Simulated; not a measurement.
# MgF2 (P4_2/mnm): the host for defect calculations, part 3 of 3

Aim: the runs on the perfect crystal MgF2 (P4_2/mnm) that a defect calculation needs first.

Plane-wave PAW DFT, PBEsol; single point of the host's primitive cell on a dense mesh; PAW set soft_1 (the session's first sound run).

So far: Set-up; Primitive cell on a dense mesh; Self-consistent run; Defect free supercell relaxed from its symmetric sites.

## Step 5: Defect free supercell relaxed from displaced atoms

This step: plane-wave PAW DFT, PBEsol; relaxation of the defect-free supercell from random displacements, a test of the host's stability; PAW set soft_1.

pristine.rattled/input.yaml

```yaml
crystal:
  lattice:
    - [9.1395561714, 0.0, 0.0]
    - [0.0, 9.1395561714, 0.0]
    - [0.0, 0.0, 9.0530596979]
  atoms:
    - { symbol: Mg, position: [0.25, 0.25, 0.1666666667] }
    - { symbol: Mg, position: [0.0, 0.0, 0.0] }
    - { symbol: F, position: [0.3482686924, 0.3482686924, 0.0] }
    - { symbol: F, position: [0.4017313076, 0.0982686924, 0.1666666667] }
    - { symbol: F, position: [0.1517313076, 0.1517313076, 0.0] }
    - { symbol: F, position: [0.0982686924, 0.4017313076, 0.1666666667] }
    - { symbol: Mg, position: [0.25, 0.25, 0.5] }
    - { symbol: Mg, position: [0.0, 0.0, 0.3333333333] }
    - { symbol: F, position: [0.3482686924, 0.3482686924, 0.3333333333] }
    - { symbol: F, position: [0.4017313076, 0.0982686924, 0.5] }
    - { symbol: F, position: [0.1517313076, 0.1517313076, 0.3333333333] }
    - { symbol: F, position: [0.0982686924, 0.4017313076, 0.5] }
    - { symbol: Mg, position: [0.25, 0.25, 0.8333333333] }
    - { symbol: Mg, position: [0.0, 0.0, 0.6666666667] }
    - { symbol: F, position: [0.3482686924, 0.3482686924, 0.6666666667] }
    - { symbol: F, position: [0.4017313076, 0.0982686924, 0.8333333333] }
    - { symbol: F, position: [0.1517313076, 0.1517313076, 0.6666666667] }
    - { symbol: F, position: [0.0982686924, 0.4017313076, 0.8333333333] }
    - { symbol: Mg, position: [0.25, 0.75, 0.1666666667] }
    - { symbol: Mg, position: [0.0, 0.5, 0.0] }
    - { symbol: F, position: [0.3482686924, 0.8482686924, 0.0] }
    - { symbol: F, position: [0.4017313076, 0.5982686924, 0.1666666667] }
    - { symbol: F, position: [0.1517313076, 0.6517313076, 0.0] }
    - { symbol: F, position: [0.0982686924, 0.9017313076, 0.1666666667] }
    - { symbol: Mg, position: [0.25, 0.75, 0.5] }
    - { symbol: Mg, position: [0.0, 0.5, 0.3333333333] }
    - { symbol: F, position: [0.3482686924, 0.8482686924, 0.3333333333] }
    - { symbol: F, position: [0.4017313076, 0.5982686924, 0.5] }
    - { symbol: F, position: [0.1517313076, 0.6517313076, 0.3333333333] }
    - { symbol: F, position: [0.0982686924, 0.9017313076, 0.5] }
    - { symbol: Mg, position: [0.25, 0.75, 0.8333333333] }
    - { symbol: Mg, position: [0.0, 0.5, 0.6666666667] }
    - { symbol: F, position: [0.3482686924, 0.8482686924, 0.6666666667] }
    - { symbol: F, position: [0.4017313076, 0.5982686924, 0.8333333333] }
    - { symbol: F, position: [0.1517313076, 0.6517313076, 0.6666666667] }
    - { symbol: F, position: [0.0982686924, 0.9017313076, 0.8333333333] }
    - { symbol: Mg, position: [0.75, 0.25, 0.1666666667] }
    - { symbol: Mg, position: [0.5, 0.0, 0.0] }
    - { symbol: F, position: [0.8482686924, 0.3482686924, 0.0] }
    - { symbol: F, position: [0.9017313076, 0.0982686924, 0.1666666667] }
    - { symbol: F, position: [0.6517313076, 0.1517313076, 0.0] }
    - { symbol: F, position: [0.5982686924, 0.4017313076, 0.1666666667] }
    - { symbol: Mg, position: [0.75, 0.25, 0.5] }
    - { symbol: Mg, position: [0.5, 0.0, 0.3333333333] }
    - { symbol: F, position: [0.8482686924, 0.3482686924, 0.3333333333] }
    - { symbol: F, position: [0.9017313076, 0.0982686924, 0.5] }
    - { symbol: F, position: [0.6517313076, 0.1517313076, 0.3333333333] }
    - { symbol: F, position: [0.5982686924, 0.4017313076, 0.5] }
    - { symbol: Mg, position: [0.75, 0.25, 0.8333333333] }
    - { symbol: Mg, position: [0.5, 0.0, 0.6666666667] }
    - { symbol: F, position: [0.8482686924, 0.3482686924, 0.6666666667] }
    - { symbol: F, position: [0.9017313076, 0.0982686924, 0.8333333333] }
    - { symbol: F, position: [0.6517313076, 0.1517313076, 0.6666666667] }
    - { symbol: F, position: [0.5982686924, 0.4017313076, 0.8333333333] }
    - { symbol: Mg, position: [0.75, 0.75, 0.1666666667] }
    - { symbol: Mg, position: [0.5, 0.5, 0.0] }
    - { symbol: F, position: [0.8482686924, 0.8482686924, 0.0] }
    - { symbol: F, position: [0.9017313076, 0.5982686924, 0.1666666667] }
    - { symbol: F, position: [0.6517313076, 0.6517313076, 0.0] }
    - { symbol: F, position: [0.5982686924, 0.9017313076, 0.1666666667] }
    - { symbol: Mg, position: [0.75, 0.75, 0.5] }
    - { symbol: Mg, position: [0.5, 0.5, 0.3333333333] }
    - { symbol: F, position: [0.8482686924, 0.8482686924, 0.3333333333] }
    - { symbol: F, position: [0.9017313076, 0.5982686924, 0.5] }
    - { symbol: F, position: [0.6517313076, 0.6517313076, 0.3333333333] }
    - { symbol: F, position: [0.5982686924, 0.9017313076, 0.5] }
    - { symbol: Mg, position: [0.75, 0.75, 0.8333333333] }
    - { symbol: Mg, position: [0.5, 0.5, 0.6666666667] }
    - { symbol: F, position: [0.8482686924, 0.8482686924, 0.6666666667] }
    - { symbol: F, position: [0.9017313076, 0.5982686924, 0.8333333333] }
    - { symbol: F, position: [0.6517313076, 0.6517313076, 0.6666666667] }
    - { symbol: F, position: [0.5982686924, 0.9017313076, 0.8333333333] }
basis:
  ecutwfc: 420
  xc_grid: 2
hamiltonian:
  xc: pbesol
  pseudopotentials: { kind: paw, paw: { folder: soft_1 }, xc_functional: pbe }
kpoints:
  mp_grid: { grid: [1, 1, 1], shift: [0.25, 0.25, 0.25] }
scf:
  occupations: { method: fermi_dirac, width: 0.01 }
  max_iter: 80
output:
  forces: true
relax:
  f_tol: 0.01
  max_steps: 120
  random_displacement: { amplitude: 0.08, seed: 4640 }
checkpoint:
  write: "../pristine.rattled.run"
  compress: false
  write_wavefunctions: false
  write_every: 100000
```

On the command line:

```bash
> dft run input.yaml --threads 4 --pin off --max-ram 7536MiB --backend cpu --events-out ev --progress --plain --runs-dir out
```

Numbers of over 12 decimals in the logs are rounded to 6 here.

The log of the run:

```text
[...]
Crystal: 72 atoms, lattice volume = 756.216 Å³
Basis set: ecut = 420 eV, 14787 PW (Γ), exchange–correlation on 128×128×128 points (8 copies of the dense FFT grid, shifted against one another)
Bands: 360, of which v1, the nominal top of the filled ones, is band 288 counted from 1 (287 counted from 0)
Symmetry: 1 space group operations
k-points: 1
[...]
SCF iter   1: F=—  HF=-84452.924429 eV  |F-HF|=—  |Δ(HF+E_count)|=         —  Δρ=1.16e-1  dr2=6.86e1  ethr=3.10e-3  ⟨swp⟩=6.0  Hψ=1522  notcnv=0  defer=23
[...]
SCF iter   9: F=-84428.222921 eV  HF=-84428.222922 eV  |F-HF|=4.09e-7  |Δ(HF+E_count)|=   1.84e-6  Δρ=1.80e-5  dr2=1.40e-6  ethr=4.34e-10  ⟨swp⟩=4.0  Hψ=1132  notcnv=0
SCF 1 converged in 9 iterations: F = -84428.222921 eV  dr2 = 1.40e-6
[...]
relax step   1: F+E_penalty+E_count = -84428.22292148 eV  Δ(F+E_penalty+E_count) = +0.000e0 eV  max|allowed force component| = 1.770e0 eV/Å  Δτ_max = 0.0000 Å  (9 SCF iters, dr2 threshold 2.50e-6 eV, accepted)
[...]
relax step   2: F+E_penalty+E_count = -84429.23848808 eV  Δ(F+E_penalty+E_count) = -1.016e0 eV  max|allowed force component| = 1.234e0 eV/Å  Δτ_max = 0.0549 Å  (5 SCF iters, dr2 threshold 1.00e-4 eV, accepted)
relax step   3: F+E_penalty+E_count = -84430.24876820 eV  Δ(F+E_penalty+E_count) = -1.010e0 eV  max|allowed force component| = 2.679e-2 eV/Å  Δτ_max = 0.0776 Å  (6 SCF iters, dr2 threshold 9.52e-5 eV, accepted)
relax step   4: F+E_penalty+E_count = -84430.24877003 eV  Δ(F+E_penalty+E_count) = -1.830e-6 eV  max|allowed force component| = 2.596e-2 eV/Å  Δτ_max = 0.0000 Å  (4 SCF iters, accepted)
SCF iter   1: F=—  HF=-84430.248064 eV  |F-HF|=—  |Δ(HF+E_count)|=         —  Δρ=7.83e-4  dr2=2.11e-3  ethr=3.75e-6  ⟨swp⟩=5.0  Hψ=580  notcnv=0  defer=68
[...]
SCF iter   5: F=-84430.249455 eV  HF=-84430.249455 eV  |F-HF|=1.45e-8  |Δ(HF+E_count)|=   2.34e-7  Δρ=2.97e-6  dr2=4.28e-8  ethr=1.74e-11  ⟨swp⟩=3.0  Hψ=1226  notcnv=0
SCF 5 converged in 5 iterations: F = -84430.249455 eV  dr2 = 4.28e-8
relax step   5: F+E_penalty+E_count = -84430.24945502 eV  Δ(F+E_penalty+E_count) = -6.850e-4 eV  max|allowed force component| = 6.108e-4 eV/Å  Δτ_max = 0.0075 Å  (5 SCF iters, accepted)
SCF converged after 5 iterations
Free energy (F): -84430.249455 eV
[...]
Internal energy: -84430.249455 eV  (E = F + TS)
E sigma→0 (E₀):  -84430.249455 eV
Fermi energy:    6.495049 eV
[...]
--- Forces (eV/Å), atoms counted from 1 ---
  atom   1  Mg    -0.00039695    -0.00059652    -0.00004420
  atom   2  Mg     0.00000654    -0.00023967    -0.00017651
  atom   3  F     -0.00016122    -0.00009731     0.00041987
  atom   4  F     -0.00019722    -0.00009876     0.00012198
  atom   5  F      0.00004666    -0.00001260    -0.00011508
  atom   6  F     -0.00022268    -0.00017054    -0.00018072
  atom   7  Mg     0.00015639     0.00002733     0.00024376
  atom   8  Mg     0.00004975    -0.00003817     0.00011247
  atom   9  F     -0.00010213     0.00006228     0.00005415
  atom  10  F     -0.00001266     0.00015982     0.00022217
  atom  11  F      0.00015940     0.00000696     0.00015003
  atom  12  F      0.00003455    -0.00005616    -0.00021200
  atom  13  Mg     0.00006195     0.00025605    -0.00006866
  atom  14  Mg    -0.00010122     0.00005039     0.00005842
  atom  15  F     -0.00006151    -0.00012339     0.00002501
  atom  16  F     -0.00006430     0.00031710     0.00010297
  atom  17  F     -0.00008265     0.00016091    -0.00003505
  atom  18  F      0.00003834     0.00010463    -0.00024293
  atom  19  Mg     0.00061156     0.00041175    -0.00005790
  atom  20  Mg    -0.00016474     0.00044849     0.00016825
  atom  21  F      0.00005418     0.00009427    -0.00035899
  atom  22  F      0.00005072     0.00020584    -0.00023033
  atom  23  F      0.00009931     0.00015754     0.00022349
  atom  24  F      0.00042597    -0.00004538     0.00016854
  atom  25  Mg    -0.00032541    -0.00013910     0.00019737
  atom  26  Mg     0.00017165     0.00000907    -0.00007118
  atom  27  F      0.00007724    -0.00000777     0.00029351
  atom  28  F     -0.00006553    -0.00008407    -0.00001132
  atom  29  F      0.00017578    -0.00002716    -0.00004850
  atom  30  F     -0.00015532    -0.00005880    -0.00014349
  atom  31  Mg     0.00001722    -0.00010321     0.00006355
  atom  32  Mg    -0.00031786    -0.00038293     0.00003344
  atom  33  F      0.00024402    -0.00023310    -0.00013003
  atom  34  F     -0.00008272    -0.00016498     0.00000331
  atom  35  F     -0.00010863    -0.00006326    -0.00002993
  atom  36  F      0.00012729    -0.00013037    -0.00001242
  atom  37  Mg     0.00035140     0.00033273    -0.00001815
  atom  38  Mg    -0.00002126     0.00037816    -0.00009918
  atom  39  F      0.00003329     0.00013651    -0.00048686
  atom  40  F      0.00008408     0.00003968    -0.00036839
[...]
atom  61  Mg     0.00004451     0.00008704    -0.00000244
  atom  62  Mg    -0.00022456     0.00007251     0.00036015
  atom  63  F      0.00006566    -0.00006206    -0.00023944
  atom  64  F      0.00000749    -0.00005293     0.00009578
  atom  65  F     -0.00036549     0.00001714     0.00020360
  atom  66  F      0.00027302     0.00009730    -0.00001464
  atom  67  Mg     0.00024506     0.00016593     0.00002924
  atom  68  Mg    -0.00010642     0.00037678     0.00009507
  atom  69  F     -0.00015383     0.00008047     0.00001139
  atom  70  F      0.00017730     0.00004337     0.00000544
  atom  71  F     -0.00010362    -0.00000305     0.00020868
  atom  72  F      0.00030267     0.00032715     0.00006704
  max |Σ_I F_I| component: 5.74e-5 eV/Å
--- Relaxed structure (5 steps of the walk, 5 accepted, 0 SCFs on fresh bases) ---
  F+E_penalty+E_count = -84430.24945502 eV   max|allowed force component| = 6.108e-4 eV/Å
  atoms:
    - { symbol: Mg, position: [0.250267, 0.250638, 0.167522] }
    - { symbol: Mg, position: [0.000230, 0.000632, 0.000866] }
    - { symbol: F, position: [0.348965, 0.349367, 0.000833] }
    - { symbol: F, position: [0.401535, 0.099373, 0.167515] }
    - { symbol: F, position: [0.151514, 0.151882, 0.000875] }
    - { symbol: F, position: [0.098987, 0.401889, 0.167537] }
    - { symbol: Mg, position: [0.250231, 0.250612, 0.500853] }
    - { symbol: Mg, position: [0.000243, 0.000621, 0.334199] }
    - { symbol: F, position: [0.348976, 0.349357, 0.334204] }
    - { symbol: F, position: [0.401503, 0.099351, 0.500851] }
    - { symbol: F, position: [0.151518, 0.151880, 0.334171] }
    - { symbol: F, position: [0.098956, 0.401868, 0.500865] }
    - { symbol: Mg, position: [0.250235, 0.250600, 0.834190] }
    - { symbol: Mg, position: [0.000243, 0.000607, 0.667531] }
    - { symbol: F, position: [0.348965, 0.349351, 0.667525] }
    - { symbol: F, position: [0.401508, 0.099341, 0.834201] }
    - { symbol: F, position: [0.151524, 0.151860, 0.667521] }
    - { symbol: F, position: [0.098955, 0.401855, 0.834189] }
    - { symbol: Mg, position: [0.250201, 0.750588, 0.167525] }
    - { symbol: Mg, position: [0.000242, 0.500592, 0.000860] }
    - { symbol: F, position: [0.348953, 0.849344, 0.000885] }
    - { symbol: F, position: [0.401496, 0.599342, 0.167531] }
    - { symbol: F, position: [0.151514, 0.651855, 0.000834] }
    - { symbol: F, position: [0.098930, 0.901854, 0.167521] }
    - { symbol: Mg, position: [0.250251, 0.750622, 0.500855] }
    - { symbol: Mg, position: [0.000228, 0.500611, 0.334195] }
    - { symbol: F, position: [0.348946, 0.849356, 0.334169] }
    - { symbol: F, position: [0.401530, 0.599368, 0.500853] }
    - { symbol: F, position: [0.151502, 0.651871, 0.334209] }
    - { symbol: F, position: [0.098973, 0.901879, 0.500861] }
    - { symbol: Mg, position: [0.250242, 0.750627, 0.834192] }
    - { symbol: Mg, position: [0.000245, 0.500629, 0.667529] }
    - { symbol: F, position: [0.348945, 0.849379, 0.667527] }
    - { symbol: F, position: [0.401528, 0.599377, 0.834180] }
    - { symbol: F, position: [0.151522, 0.651879, 0.667524] }
    - { symbol: F, position: [0.098961, 0.901879, 0.834207] }
    - { symbol: Mg, position: [0.750208, 0.250587, 0.167530] }
    - { symbol: Mg, position: [0.500241, 0.000588, 0.000860] }
    - { symbol: F, position: [0.848962, 0.349341, 0.000891] }
    - { symbol: F, position: [0.901497, 0.099349, 0.167544] }
    - { symbol: F, position: [0.651526, 0.151840, 0.000837] }
    - { symbol: F, position: [0.598941, 0.401848, 0.167510] }
    - { symbol: Mg, position: [0.750248, 0.250622, 0.500864] }
    - { symbol: Mg, position: [0.500226, 0.000607, 0.334191] }
    - { symbol: F, position: [0.848949, 0.349358, 0.334179] }
    - { symbol: F, position: [0.901527, 0.099371, 0.500873] }
    - { symbol: F, position: [0.651506, 0.151864, 0.334217] }
    - { symbol: F, position: [0.598973, 0.401878, 0.500854] }
    - { symbol: Mg, position: [0.750250, 0.250625, 0.834195] }
    - { symbol: Mg, position: [0.500233, 0.000627, 0.667524] }
    - { symbol: F, position: [0.848961, 0.349373, 0.667531] }
    - { symbol: F, position: [0.901528, 0.099375, 0.834188] }
    - { symbol: F, position: [0.651512, 0.151882, 0.667529] }
    - { symbol: F, position: [0.598975, 0.401884, 0.834200] }
    - { symbol: Mg, position: [0.750268, 0.750634, 0.167524] }
    - { symbol: Mg, position: [0.500234, 0.500631, 0.000853] }
    - { symbol: F, position: [0.848945, 0.849379, 0.000842] }
    - { symbol: F, position: [0.901541, 0.599378, 0.167517] }
    - { symbol: F, position: [0.651517, 0.651881, 0.000876] }
    - { symbol: F, position: [0.598973, 0.901874, 0.167538] }
    - { symbol: Mg, position: [0.750231, 0.750611, 0.500858] }
    - { symbol: Mg, position: [0.500253, 0.500616, 0.334184] }
    - { symbol: F, position: [0.848961, 0.849369, 0.334214] }
    - { symbol: F, position: [0.901512, 0.599359, 0.500859] }
    - { symbol: F, position: [0.651540, 0.651862, 0.334170] }
    - { symbol: F, position: [0.598939, 0.901854, 0.500862] }
    - { symbol: Mg, position: [0.750229, 0.750603, 0.834190] }
    - { symbol: Mg, position: [0.500242, 0.500604, 0.667521] }
    - { symbol: F, position: [0.848963, 0.849351, 0.667529] }
    - { symbol: F, position: [0.901505, 0.599346, 0.834202] }
    - { symbol: F, position: [0.651522, 0.651859, 0.667516] }
    - { symbol: F, position: [0.598936, 0.901841, 0.834179] }
```

Run time: 61 s. Hardware: 4 threads of Arm Neoverse V1, shared host; peak memory 1.6 GiB; 3.9 min of CPU time.

The steps of the relaxation:

| step | energy less that of the first step (eV) | largest force component (eV/Å) |
| --- | --- | --- |
| 1 | 0.0000 | 1.7697 |
| 2 | -1.0156 | 1.2342 |
| 3 | -2.0258 | 0.0268 |
| 4 | -2.0258 | 0.0260 |
| 5 | -2.0265 | 0.0006 |

The relaxation ends 28 meV an atom lower than the displaced start, with a largest force component of 6.1e-4 eV/Å.

## Step 6: Outcome

| Property | Result |
| --- | --- |
| supercell relaxed in its symmetry less the displaced and relaxed one | 0.000 eV |
| energy an atom at one point at (¼, ¼, ¼) less that on the dense mesh | 0.000 eV |

What this shows: Step 5: The energy fell by 2.027 eV from the randomly displaced start; against the sites as typed, F41 ends farthest off, by 0.01 Å, once the mean shift is taken out. The displaced cell ends within 0.01 eV of the symmetric one relaxed in its symmetry, so no lower structure shows in this supercell. All at zero temperature.

[Logs are printed without paths, hosts, clocks, repeated set-up lines and the standing remarks that a program may print on its own settings, such as how far it seeks lower states.]

[Hosts, paths, dates, database ids (printed as entryN), source tags and the programs' standing remarks are cut or masked in the printed files.]

[Runs of the host that timed out are not shown.]

[For some hosts the program warned that the k-mesh of the response run may be too coarse for force constants and the static dielectric constant; such warnings are not always shown.]
